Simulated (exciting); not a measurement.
## Electron–core-hole interaction in the O K spectrum of BaTiO3

Aim: the O K absorption edge of BaTiO3 with the electron–hole interaction treated explicitly, and what each term of the kernel does.

Main program and level: exciting sodium; X-ray absorption, core-level Bethe-Salpeter equation, exchange and statically screened direct term, Tamm-Dancoff, all-electron LAPW+lo PBEsol.

The database entry behind the starting cell differs from later determinations by our own check (c/a about 0.6 % short), so it need not match the best structure at ambient conditions.

## (1) Starting point

The structure is tetragonal, space group P4mm (No. 99). The conventional cell has a = 4.000 Å, b = 4.000 Å, c = 4.018 Å, α = 90.00°, β = 90.00°, γ = 90.00°. Ba has 12 O at 2.79 to 2.88 Å nearest. Nearest to Ti lie 6 O at 1.89 to 2.13 Å. O has 2 Ti at 2.00 Å and 4 Ba at 2.79 to 2.88 Å nearest. O has 2 Ti at 1.89 to 2.13 Å and 4 Ba at 2.83 Å nearest. Farther neighbours and most contacts between anions are not listed.

Structure file:

```cif
data_structure
_symmetry_space_group_name_H-M 'P4mm'
_symmetry_Int_Tables_number 99
_cell_length_a 3.9998
_cell_length_b 3.9998
_cell_length_c 4.0180
_cell_angle_alpha 90.000
_cell_angle_beta 90.000
_cell_angle_gamma 90.000
_cell_volume 64.28
loop_
_atom_site_label
_atom_site_type_symbol
_atom_site_symmetry_multiplicity
_atom_site_Wyckoff_symbol
_atom_site_fract_x
_atom_site_fract_y
_atom_site_fract_z
_atom_site_occupancy
Ba1 Ba 1 a 0.00000 0.00000 0.00000 1
Ti1 Ti 1 b 0.50000 0.50000 0.49000 1
O1 O 2 c 0.00000 0.50000 0.51700 1
O2 O 1 b 0.50000 0.50000 0.01900 1
```

Differences between curves are given as r.m.s. difference over r.m.s. height.

## (2) The self-consistent potential

The species files are the program's own, with muffin-tin radii set in the input.

Input file input.xml:

```
<input>
  <title>BaTiO3</title>
  <structure speciespath="." autormt="false" epslat="1.0e-5">
    <crystal>
      <basevect>7.5585265519 0.0000000000 0.0000000000</basevect>
      <basevect>0.0000000000 7.5585265519 0.0000000000</basevect>
      <basevect>0.0000000000 0.0000000000 7.5929195674</basevect>
    </crystal>
    <species speciesfile="Ba.xml" rmt="2.212">
      <atom coord="0.0000000000 0.0000000000 0.0000000000"/>
    </species>
    <species speciesfile="Ti.xml" rmt="2.011">
      <atom coord="0.5000000000 0.5000000000 0.4900000000"/>
    </species>
    <species speciesfile="O.xml" rmt="1.458">
      <atom coord="0.0000000000 0.5000000000 0.5170000000"/>
      <atom coord="0.5000000000 0.0000000000 0.5170000000"/>
      <atom coord="0.5000000000 0.5000000000 0.0190000000"/>
    </species>
  </structure>
  <groundstate do="fromscratch" xctype="GGA_PBE_SOL" ngridk="4 4 4" rgkmax="7" gmaxvr="14" nempty="8" swidth="0.001" maxscl="100" epsengy="1e-5"/>
</input>
```

Launch:

```
> OMP_NUM_THREADS=1 mpirun -n 4 exciting
```

Output:

```text
EXCITING SODIUM started
********************************************************************************
* Ground-state run starting from atomic densities                              *
********************************************************************************
+ Starting initialization                                                      +
 Lattice vectors (cartesian) :
      7.5585265519      0.0000000000      0.0000000000
      0.0000000000      7.5585265519      0.0000000000
      0.0000000000      0.0000000000      7.5929195674
 Reciprocal lattice vectors (cartesian) :
      0.8312711828      0.0000000000      0.0000000000
      0.0000000000      0.8312711828      0.0000000000
      0.0000000000      0.0000000000      0.8275058430
 Unit cell volume                           :     433.7935451456
 Brillouin zone volume                      :       0.5718162850
 Species :    1 (Ba)
     parameters loaded from                 :    Ba.xml
     name                                   :    barium
     nuclear charge                         :     -56.00000000
     electronic charge                      :      56.00000000
     atomic mass                            :  250331.80700000
     muffin-tin radius                      :       2.21200000
     # of radial points in muffin-tin       :     600
     atomic positions (lattice) :
       1 :   0.00000000  0.00000000  0.00000000
 Species :    2 (Ti)
     parameters loaded from                 :    Ti.xml
     name                                   :    titanium
     nuclear charge                         :     -22.00000000
     electronic charge                      :      22.00000000
     atomic mass                            :   87256.20311000
     muffin-tin radius                      :       2.01100000
     # of radial points in muffin-tin       :     350
     atomic positions (lattice) :
       1 :   0.50000000  0.50000000  0.49000000
 Species :    3 (O)
     parameters loaded from                 :    O.xml
     name                                   :    oxygen
     nuclear charge                         :      -8.00000000
     electronic charge                      :       8.00000000
     atomic mass                            :   29165.12203000
     muffin-tin radius                      :       1.45800000
     # of radial points in muffin-tin       :     250
     atomic positions (lattice) :
       1 :   0.00000000  0.50000000  0.51700000
       2 :   0.50000000  0.00000000  0.51700000
       3 :   0.50000000  0.50000000  0.01900000
 Total number of atoms per unit cell        :       5
 Spin treatment                             :    spin-unpolarised
 Number of Bravais lattice symmetries       :      16
 Number of crystal symmetries               :       8
 k-point grid                               :       4    4    4
 Total number of k-points                   :      24
 k-point set is reduced with crystal symmetries
 R^MT_min * |G+k|_max (rgkmax)              :       7.00000000
 Species with R^MT_min                      :       3 (O)
 Maximum |G+k| for APW functions            :       4.80109739
 Maximum |G| for potential and density      :      14.00000000
 G-vector grid sizes                        :      36    36    36
 Total number of G-vectors                  :   20053
 Maximum angular momentum used for
     APW functions                          :       8
     computing H and O matrix elements      :       8
     potential and density                  :       8
     inner part of muffin-tin               :       2
 Total nuclear charge                       :    -102.00000000
 Total electronic charge                    :     102.00000000
 Total core charge                          :      52.00000000
 Total valence charge                       :      50.00000000
 Number of empty states                     :       8
 Total number of valence states             :      34
 Maximum Hamiltonian size                   :     880
 Maximum number of plane-waves              :     840
 Total number of local-orbitals             :      40
 Exchange-correlation type                  :      22
     PBEsol, Phys. Rev. Lett. 100, 136406 (2008)
     Generalised gradient approximation (GGA)
 Smearing scheme                            :    Gaussian
 Smearing width                             :       0.00100000
 Using multisecant Broyden potential mixing
+ Ending initialization                                                        +
********************************************************************************
* Groundstate module started                                                   *
********************************************************************************
 Output level for this task is set to normal
+ Self-consistent loop started                                                 +
 Density and potential initialised from atomic data
+ SCF iteration number :    1                                                  +
 Total energy                               :     -9207.58379251
 _______________________________________________________________
 Fermi energy                               :         0.28946326
 Kinetic energy                             :      9776.57856565
 Coulomb energy                             :    -18722.33846653
 Exchange energy                            :      -256.30483776
 Correlation energy                         :        -5.51905386
 DOS at Fermi energy (states/Ha/cell)       :         0.00000000
 Electron charges :
     core                                   :        52.00000000
     core leakage                           :         0.00034085
     valence                                :        50.00000000
     interstitial                           :         9.60587456
     charge in muffin-tin spheres :
                  atom     1    Ba          :        52.00479035
                  atom     2    Ti          :        18.59315694
                  atom     3     O          :         7.26264820
                  atom     4     O          :         7.26264820
                  atom     5     O          :         7.27088174
     total charge in muffin-tins            :        92.39412544
     total charge                           :       102.00000000
 Estimated fundamental gap                  :         0.21901728
        valence-band maximum at   18      0.5000  0.5000  0.5000
     conduction-band minimum at    1      0.0000  0.0000  0.0000
[... further iterations ...]
| Convergence targets achieved. Performing final SCF iteration                 +
 Total energy                               :     -9214.47073151
 _______________________________________________________________
 Fermi energy                               :         0.31332710
 Kinetic energy                             :      9769.41502165
 Coulomb energy                             :    -18722.56845861
 Exchange energy                            :      -255.77968711
 Correlation energy                         :        -5.53760745
 DOS at Fermi energy (states/Ha/cell)       :         0.00000000
 Electron charges :
     core                                   :        52.00000000
     core leakage                           :         0.00033669
     valence                                :        50.00000000
     interstitial                           :        10.33928574
     charge in muffin-tin spheres :
                  atom     1    Ba          :        52.16905343
                  atom     2    Ti          :        19.43110794
                  atom     3     O          :         6.68553198
                  atom     4     O          :         6.68553198
                  atom     5     O          :         6.68948892
     total charge in muffin-tins            :        91.66071426
     total charge                           :       102.00000000
 Estimated fundamental gap                  :         0.06546981
        valence-band maximum at   18      0.5000  0.5000  0.5000
     conduction-band minimum at    1      0.0000  0.0000  0.0000
+ Self-consistent loop stopped                                                 +
 STATE.OUT is written
********************************************************************************
* Groundstate module stopped                                                   *
********************************************************************************
 Total time spent (seconds)                 :       138.30
| EXCITING SODIUM stopped                                                      =
```

Wall time 2.3 min (4 MPI ranks of Arm Neoverse V2, shared host).

The mesh shows a gap of 1.78 eV. Core levels (Dirac, from the valence top):

```
atom  level  energy (eV)
   O  1s1/2       -502.3
```

## (3) A richer basis for the empty states

Each species file gets more local orbitals, built from u and its energy derivative at 0.15 Ha and u at 0.9 Ha.

input.xml is that of step 2.

Input file SPECIES.xml, added lines:

```
<lo l="L">  <!-- L = 0, 1, 2, and 3 from Cs on -->
  <wf matchingOrder="0" trialEnergy="0.1500" searchE="false"/>
  <wf matchingOrder="1" trialEnergy="0.1500" searchE="false"/>
  <wf matchingOrder="0" trialEnergy="0.9000" searchE="false"/>
</lo>
```

Launch:

```
> OMP_NUM_THREADS=1 mpirun -n 4 exciting
```

Output:

```text
EXCITING SODIUM started
********************************************************************************
* Ground-state run starting from atomic densities                              *
********************************************************************************
+ Starting initialization                                                      +
[... lattice and species ...]
 Spin treatment                             :    spin-unpolarised
 Number of Bravais lattice symmetries       :      16
[...]
valence-band maximum at   18      0.5000  0.5000  0.5000
     conduction-band minimum at    1      0.0000  0.0000  0.0000
+ Self-consistent loop stopped                                                 +
 STATE.OUT is written
********************************************************************************
* Groundstate module stopped                                                   *
********************************************************************************
 Total time spent (seconds)                 :       138.63
| EXCITING SODIUM stopped                                                      =
[key lines of the parts left out:]
Total energy                               :     -9214.47213477
Fermi energy                               :         0.31385822
```

Elapsed: 2.3 min, on 4 MPI ranks.

Against the first ground state the total energy moves by -8 meV an atom and the gap by 0.00 eV.

[end of part 1 of 3]

[Banner, clock and machine lines of the logs are left out without a mark of their own.]

[Logs are printed without paths, hosts, clocks, repeated set-up lines and the standing remarks that a program may print on its own settings, such as how far it seeks lower states.]

[Hosts, paths, dates, database ids (printed as entryN), source tags and the programs' standing remarks are cut or masked in the printed files.]
